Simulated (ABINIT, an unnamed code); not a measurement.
# CaC2 (C2/c): bands and cutoff in G0W0 with ABINIT

Aim: raise bands and screening cutoff together for CaC2 (C2/c) and follow gap and time.

Calculated with ABINIT 10.8.3; PBEsol and many-body steps on it, plane waves.

## Step 1: The starting structure

It takes space group C2/c (No. 15, monoclinic). Conventional cell: a = 6.596 Å, b = 4.163 Å, c = 7.384 Å, α = 90.00°, β = 107.32°, γ = 90.00°. Nearest to Ca lie 8 C at 2.57 to 2.80 Å. C has 1 C at 1.25 Å and 4 Ca at 2.57 to 2.80 Å nearest. Farther neighbours are not listed.

The cell and positions are those that the Materials Project relaxed with its own functionals (PBE, PBE+U or r2SCAN), kept fixed.

## Step 2: Empty states on the mesh, 4×4×2 mesh, 336 bands

This step: ABINIT 10.8.3; DFT, PBEsol, plane waves, norm-conserving pseudopotentials.

The sums over transitions need many empty states on a uniform mesh; this step solves for them.

run.abi

```
acell 3*1.0 Angstrom
rprim 
  3.297827767800 -2.081286146600 0.000000000000
  3.297827767800 2.081286146600 0.000000000000
  -2.197991370000 0.000000000000 7.049379776000
ntypat 2
znucl 20 6
natom 6
typat 1 1 2 2 2 2
xred 
  0.174515950000 0.825484050000 0.750000000000
  0.825484050000 0.174515950000 0.250000000000
  0.420705100000 0.139672800000 0.560116910000
  0.860327200000 0.579294900000 0.939883090000
  0.139672800000 0.420705100000 0.060116910000
  0.579294900000 0.860327200000 0.439883090000
pp_dirpath "pseudos"
pseudos "Ca.upf, C.upf"
ecut 37
ngkpt 4 4 2
nshiftk 1
shiftk 0 0 0
kptopt 1
chksymbreak 0
iscf -2
irdden 1
istwfk *1
nband 336
nbdbuf 30
tolwfr 1e-09
nstep 60
prtvol 0
indata_prefix "in"
outdata_prefix "out"
tmpdata_prefix "tmp"
```

Launch:

```bash
> OMP_NUM_THREADS=1 mpirun -n 8 abinit run.abi > log
```

Numbers of over 12 decimals in the logs are rounded to 6 here.

The program printed:

```text
.Version 10.8.3 of ABINIT. v10.8.2 released Aug 2026.

 Symmetries : space group C2/c (# 15); Bravais mC (1-face-center monocl.)
[... echo of the input left out ...]
== DATASET  1 ==================================================================
-   mpi_nproc: 8, omp_nthreads: 1 (-1 if OMP is not activated)

--- !DatasetInfo
iteration_state: {dtset: 1, }
dimensions: {natom: 6, nkpt: 14, mband: 336, nsppol: 1, nspinor: 1, nspden: 1, mpw: 7050, }
cutoff_energies: {ecut:  37.0, pawecutdg:  -1.0, }
[...]
4.28083    4.28469    4.29369    4.29965    4.33664    4.33834    4.35297    4.35911
   4.37477    4.39440    4.39649    4.40541    4.42869    4.44793    4.46456    4.47558
 prteigrs : prtvol=0 or 1, do not print more k-points.

== END DATASET(S) ==============================================================
================================================================================

 -outvars: echo values of variables after computation  --------
            nband         336
             nkpt          14
          spgroup          15
 [... the other variables as echoed above ...]

 Calculation completed.
```

The job ended after 3.6 min (8 MPI ranks of Intel Xeon 6975P-C (Granite Rapids), shared host; peak memory 1.2 GiB; 29 min of CPU time).

Numbers from this step:

| Property | Result |
| --- | --- |
| gap | 1.892 eV |
| k of the valence top | -0.25, 0.25, 0 |
| k of the conduction bottom | 0.5, 0.5, 0 |
| least direct gap | 2.592 eV |
| k points computed | 14 |
| lowest point of the top converged band, above the valence top | 108.7008 eV |

On this mesh the gap is 1.892 eV.

The density comes from a self-consistent run that is not shown.

## Step 3: Screening, 4×4×2 mesh, 54 bands, screening to 76.2 eV

The RPA dielectric matrix is built and inverted for each q.

This step: RPA screening on PBEsol, plane waves, norm-conserving pseudopotentials.

Changes to run.abi since step 2:

```diff
@@ -24,10 +24,11 @@
 chksymbreak 0
-iscf -2
-irdden 1
 istwfk *1
-nband 336
-nbdbuf 30
-tolwfr 1e-09
-nstep 60
-prtvol 0
+occopt 1
+irdwfk 1
+optdriver 3
+nband 54
+ecuteps 2.8
+inclvkb 2
+awtr 1
+symchi 1
 indata_prefix "in"
```

The program printed:

```text
.Version 10.8.3 of ABINIT. v10.8.2 released Aug 2026.

 Symmetries : space group C2/c (# 15); Bravais mC (1-face-center monocl.)
[... echo of the input left out ...]
== DATASET  1 ==================================================================
-   mpi_nproc: 8, omp_nthreads: 1 (-1 if OMP is not activated)

--- !DatasetInfo
iteration_state: {dtset: 1, }
dimensions: {natom: 6, nkpt: 14, mband: 54, nsppol: 1, nspinor: 1, nspden: 1, mpw: 7050, }
cutoff_energies: {ecut:  37.0, pawecutdg:  -1.0, }
electrons: {nelect:   3.60000000E+01, charge:   0.00000000E+00, occopt:   1.00000000E+00, tsmear:   1.00000000E-02, }

 SCREENING: Calculation of the susceptibility and dielectric matrices

 Based on a program developped by R.W. Godby, V. Olevano, G. Onida, and L. Reining.
 Incorporated in ABINIT by V. Olevano, G.-M. Rignanese, and M. Torrent.
.Using double precision arithmetic ; gwpc =  8

[... cell and pseudopotentials left out ...]
--------------------------------------------------------------------------------

 ==== K-mesh for the wavefunctions ====
 Number of points in the irreducible wedge :    14
[... list of points left out ...]
 Together with  4 symmetry operations and time-reversal symmetry
 yields    32 points in the full Brillouin Zone.

 ==== Q-mesh for the screening function ====
 Number of points in the irreducible wedge :    14
[... list of points left out ...]
 Together with  4 symmetry operations and time-reversal symmetry
 yields    32 points in the full Brillouin Zone.

 setmesh: FFT mesh size selected  =    25x   25x   48
          total number of points  =        30000

 vcoul_init : cutoff-mode = AUXILIARY_FUNCTION
 q-points for optical limit:   1
     1)      0.000010    0.000020    0.000030

- screening: taking advantage of time-reversal symmetry
- Maximum band index for partially occupied states nbvw = 18
- Remaining bands to be divided among processors   nbcw = 36
- Number of bands treated by each node ~4

 Number of electrons calculated from density =   36.0000; Expected =   36.0000
 average of density, n =  0.055127
 r_s =    1.6300
 omega_plasma =   22.6484 [eV]

 calculating chi0 at frequencies [eV] :
  1    0.000000E+00    0.000000E+00
  2    0.000000E+00    2.264844E+01

--------------------------------------------------------------------------------
  q-point number  1        q = ( 0.000000, 0.000000, 0.000000) [r.l.u.]
--------------------------------------------------------------------------------
[... chi0 elements left out ...]
 For q-point:  0.000010 0.000020 0.000030
  dielectric constant =   3.8336
  dielectric constant without local fields =   4.6081

  Average fulfillment of the sum rule on Im[epsilon] for q-point    1 :     44.72  [%]
[... wings left out ...]
  q-point number  2        q = ( 0.250000, 0.000000, 0.000000) [r.l.u.]
--------------------------------------------------------------------------------
[... chi0 elements left out ...]
  Average fulfillment of the sum rule on Im[epsilon] for q-point    2 :     55.31  [%]

 [... 12 further q-points ...]
```

The job ended after 17 s (8 MPI ranks; peak memory 2.1 GiB).

Numbers from this step:

* ε∞ with local fields, on this mesh, along the program's q direction: 3.834
* the same without local fields: 4.608
* plasma frequency: 22.65 eV
* plane waves in the screening matrix: 141

Local fields lower ε∞ by 17 %. On a Γ-centred mesh this coarse the value itself is usually too large, while a short band sum pulls it down.

## Step 4: 54 bands, 76.2 eV

The self-energy is evaluated for the states that the input lists, and the levels follow from it, in one-shot runs by the linearised quasiparticle equation.

This step: G0W0 on PBEsol, plane waves, norm-conserving pseudopotentials.

Changes to run.abi since step 3:

```diff
@@ -27,8 +27,19 @@
 irdwfk 1
-optdriver 3
+optdriver 4
 nband 54
+gwcalctyp 0
+ecutsigx 37
+symsigma 1
+nkptgw 3
+kptgw 
+  -0.2500000000 0.2500000000 0.0000000000
+  0.5000000000 0.5000000000 0.0000000000
+  0.0000000000 0.0000000000 0.0000000000
+bdgw 
+  17 20
+  17 20
+  17 20
 ecuteps 2.8
-inclvkb 2
-awtr 1
-symchi 1
+irdscr 1
+ppmodel 1
 indata_prefix "in"
```

The program printed:

```text
.Version 10.8.3 of ABINIT. v10.8.2 released Aug 2026.

 Symmetries : space group C2/c (# 15); Bravais mC (1-face-center monocl.)
[... echo of the input left out ...]
== DATASET  1 ==================================================================
-   mpi_nproc: 8, omp_nthreads: 1 (-1 if OMP is not activated)

--- !DatasetInfo
iteration_state: {dtset: 1, }
dimensions: {natom: 6, nkpt: 14, mband: 54, nsppol: 1, nspinor: 1, nspden: 1, mpw: 7050, }
cutoff_energies: {ecut:  37.0, pawecutdg:  -1.0, }
electrons: {nelect:   3.60000000E+01, charge:   0.00000000E+00, occopt:   1.00000000E+00, tsmear:   1.00000000E-02, }

 SIGMA: Calculation of the GW corrections

 Based on a program developped by R.W. Godby, V. Olevano, G. Onida, and L. Reining.
 Incorporated in ABINIT by V. Olevano, G.-M. Rignanese, and M. Torrent.
.Using double precision arithmetic ; gwpc =  8

[... cell and pseudopotentials left out ...]
--------------------------------------------------------------------------------

 ==== K-mesh for the wavefunctions ====
 Number of points in the irreducible wedge :    14
[... list of points left out ...]
 Together with  4 symmetry operations and time-reversal symmetry
 yields    32 points in the full Brillouin Zone.

 ==== Q-mesh for screening function ====
 Number of points in the irreducible wedge :    14
[... list of points left out ...]
 Together with  4 symmetry operations and time-reversal symmetry
 yields    32 points in the full Brillouin Zone.

 vcoul_init : cutoff-mode = AUXILIARY_FUNCTION
 q-points for optical limit:   1
     1)      0.000010    0.000020    0.000030
 setmesh: FFT mesh size selected  =    45x   45x   80
          total number of points  =       162000

 Number of electrons calculated from density =   36.0000; Expected =   36.0000
 average of density, n =  0.055127
 r_s =    1.6300
 omega_plasma =   22.6484 [eV]

 === KS Band Gaps ===
  >>>> For spin  1
   Minimum direct gap =   2.5918 [eV], located at k-point      :   0.5000  0.5000  0.0000
   Fundamental gap    =   1.8920 [eV], Top of valence bands at :  -0.2500  0.2500  0.0000
                                       Bottom of conduction at :   0.5000  0.5000  0.0000
 SIGMA fundamental parameters:
 PLASMON POLE MODEL  1
 number of plane-waves for SigmaX                 7007
 number of plane-waves for SigmaC and W            141
 number of plane-waves for wavefunctions          7007
 number of bands                                    54
 number of independent spin polarizations            1
 number of spinorial components                      1
 number of k-points in IBZ                          14
 number of q-points in IBZ                          14
 number of symmetry operations                       4
 number of k-points in BZ                           32
 number of q-points in BZ                           32
 number of frequencies for dSigma/dE                 9
 frequency step for dSigma/dE [eV]                0.25
 number of omega for Sigma on real axis              0
 max omega for Sigma on real axis  [eV]           0.00
 zcut for avoiding poles [eV]                     0.10

 EPSILON^-1 parameters (SCR file):
 dimension of the eps^-1 matrix on file            141
 dimension of the eps^-1 matrix used               141
 number of plane-waves for wavefunctions          7007
 number of bands                                    54
 number of q-points in IBZ                          14
 number of frequencies                               2
 number of real frequencies                          1
 number of imag frequencies                          1

 matrix elements of self-energy operator (all in [eV])

 Perturbative Calculation

--- !SelfEnergy_ee
iteration_state: {dtset: 1, }
kpoint     : [  -0.250,    0.250,    0.000, ]
spin       : 1
KS_gap     :    4.182
QP_gap     :    6.367
Delta_QP_KS:    2.185
data: !SigmaeeData |
     Band     E0 <VxcDFT>   SigX SigC(E0)      Z dSigC/dE  Sig(E)    E-E0       E
       17   2.215 -14.219 -18.194   3.713   0.780  -0.282 -14.423  -0.204   2.011
       18   2.598 -14.613 -18.591   3.827   0.781  -0.281 -14.731  -0.118   2.480
       19   6.780 -12.227  -6.836  -2.852   0.814  -0.228 -10.159   2.067   8.847
       20   7.168 -12.344  -6.782  -3.000   0.813  -0.231 -10.263   2.082   9.250

--- !SelfEnergy_ee
iteration_state: {dtset: 1, }
kpoint     : [   0.500,    0.500,    0.000, ]
spin       : 1
KS_gap     :    2.592
QP_gap     :    4.574
Delta_QP_KS:    1.982
data: !SigmaeeData |
     Band     E0 <VxcDFT>   SigX SigC(E0)      Z dSigC/dE  Sig(E)    E-E0       E
       17   1.801 -14.042 -18.383   3.990   0.775  -0.291 -14.314  -0.272   1.529
       18   1.898 -13.829 -18.124   3.890   0.778  -0.285 -14.144  -0.315   1.583
[...]
--- !SelfEnergy_ee
iteration_state: {dtset: 1, }
kpoint     : [   0.000,    0.000,    0.000, ]
spin       : 1
KS_gap     :    3.505
QP_gap     :    5.730
Delta_QP_KS:    2.225
data: !SigmaeeData |
     Band     E0 <VxcDFT>   SigX SigC(E0)      Z dSigC/dE  Sig(E)    E-E0       E
[...]
18   2.194 -13.944 -16.710   2.486   0.789  -0.267 -14.165  -0.221   1.974
       19   5.699 -11.718  -6.543  -2.735   0.821  -0.217  -9.713   2.005   7.704
       20   6.553 -12.815  -7.266  -2.763   0.817  -0.224 -10.539   2.276   8.828

== END DATASET(S) ==============================================================
================================================================================

 -outvars: echo values of variables after computation  --------
           etotal      0.0000000000E+00
            nband          54
             nkpt          14
          spgroup          15
 [... the other variables as echoed above ...]

 Calculation completed.
```

Run time: 4.5 s. Hardware: 8 MPI ranks; peak memory 2 GiB; 34 s of CPU time.

This step gave:

```yaml
g0w0_gap_on_the_points_computed: 3.677 eV
starting_gap_on_the_mesh: 1.892 eV
k_of_the_valence_top: -0.25, 0.25, 0
k_of_the_conduction_bottom: 0.5, 0.5, 0
z_at_the_valence_top: 0.781
z_at_the_conduction_bottom: 0.826
least_direct_g0w0_gap_on_the_computed_points: 4.574 eV
```

The gap on the mesh goes from 1.89 eV to 3.68 eV, a correction of +1.78 eV.

## Step 5: Screening, 4×4×2 mesh, 135 bands, screening to 141.5 eV

This step: RPA screening on PBEsol, plane waves, norm-conserving pseudopotentials.

Changes to run.abi since step 4:

```diff
@@ -27,19 +27,8 @@
 irdwfk 1
-optdriver 4
-nband 54
-gwcalctyp 0
-ecutsigx 37
-symsigma 1
-nkptgw 3
-kptgw 
-  -0.2500000000 0.2500000000 0.0000000000
-  0.5000000000 0.5000000000 0.0000000000
-  0.0000000000 0.0000000000 0.0000000000
-bdgw 
-  17 20
-  17 20
-  17 20
-ecuteps 2.8
-irdscr 1
-ppmodel 1
+optdriver 3
+nband 135
+ecuteps 5.2
+inclvkb 2
+awtr 1
+symchi 1
 indata_prefix "in"
```

The program printed:

```text
.Version 10.8.3 of ABINIT. v10.8.2 released Aug 2026.

 Symmetries : space group C2/c (# 15); Bravais mC (1-face-center monocl.)
[... echo of the input left out ...]
== DATASET  1 ==================================================================
-   mpi_nproc: 8, omp_nthreads: 1 (-1 if OMP is not activated)

--- !DatasetInfo
iteration_state: {dtset: 1, }
dimensions: {natom: 6, nkpt: 14, mband: 135, nsppol: 1, nspinor: 1, nspden: 1, mpw: 7050, }
cutoff_energies: {ecut:  37.0, pawecutdg:  -1.0, }
electrons: {nelect:   3.60000000E+01, charge:   0.00000000E+00, occopt:   1.00000000E+00, tsmear:   1.00000000E-02, }

 SCREENING: Calculation of the susceptibility and dielectric matrices

 Based on a program developped by R.W. Godby, V. Olevano, G. Onida, and L. Reining.
 Incorporated in ABINIT by V. Olevano, G.-M. Rignanese, and M. Torrent.
.Using double precision arithmetic ; gwpc =  8

[... cell and pseudopotentials left out ...]
--------------------------------------------------------------------------------

 ==== K-mesh for the wavefunctions ====
 Number of points in the irreducible wedge :    14
[... list of points left out ...]
 Together with  4 symmetry operations and time-reversal symmetry
 yields    32 points in the full Brillouin Zone.

 ==== Q-mesh for the screening function ====
 Number of points in the irreducible wedge :    14
[... list of points left out ...]
 Together with  4 symmetry operations and time-reversal symmetry
 yields    32 points in the full Brillouin Zone.

 setmesh: FFT mesh size selected  =    27x   27x   54
          total number of points  =        39366

 vcoul_init : cutoff-mode = AUXILIARY_FUNCTION
 q-points for optical limit:   1
     1)      0.000010    0.000020    0.000030

- screening: taking advantage of time-reversal symmetry
- Maximum band index for partially occupied states nbvw = 18
- Remaining bands to be divided among processors   nbcw = 117
- Number of bands treated by each node ~14

 Number of electrons calculated from density =   36.0000; Expected =   36.0000
 average of density, n =  0.055127
 r_s =    1.6300
 omega_plasma =   22.6484 [eV]

 calculating chi0 at frequencies [eV] :
  1    0.000000E+00    0.000000E+00
  2    0.000000E+00    2.264844E+01

--------------------------------------------------------------------------------
  q-point number  1        q = ( 0.000000, 0.000000, 0.000000) [r.l.u.]
--------------------------------------------------------------------------------
[... chi0 elements left out ...]
 For q-point:  0.000010 0.000020 0.000030
  dielectric constant =   3.8358
  dielectric constant without local fields =   4.6478

  Average fulfillment of the sum rule on Im[epsilon] for q-point    1 :     68.03  [%]
[... wings left out ...]
  q-point number  2        q = ( 0.250000, 0.000000, 0.000000) [r.l.u.]
--------------------------------------------------------------------------------
[... chi0 elements left out ...]
  Average fulfillment of the sum rule on Im[epsilon] for q-point    2 :     73.53  [%]

 [... 12 further q-points ...]
```

Elapsed: 73 s, on 8 MPI ranks; peak memory 3.4 GiB.

Numbers from this step:

* ε∞ with local fields, on this mesh, along the program's q direction: 3.836
* the same without local fields: 4.648
* plasma frequency: 22.65 eV
* plane waves in the screening matrix: 363

[end of part 1 of 2]

[Paths, hosts, dates, memory and timing lines, banners, echoed tables and standing remarks are left out of the program output.]

[Logs are printed without paths, hosts, clocks, repeated set-up lines and the standing remarks that a program may print on its own settings, such as how far it seeks lower states.]

[Runs of the session that timed out or met a known fault of the program may be left out.]

[Hosts, paths, dates, database ids (printed as entryN), source tags and the programs' standing remarks are cut or masked in the printed files.]

[G0W0 gaps are taken among the corrected bands and points alone; a level outside them can change the order at an edge.]

[Where the unnamed code stands beside ABINIT at settings called matched, ABINIT's density can come from a denser mesh and the files from another edition; pairs whose starting gaps differed by over 0.03 eV were left out, so agreement reads better than it is.]
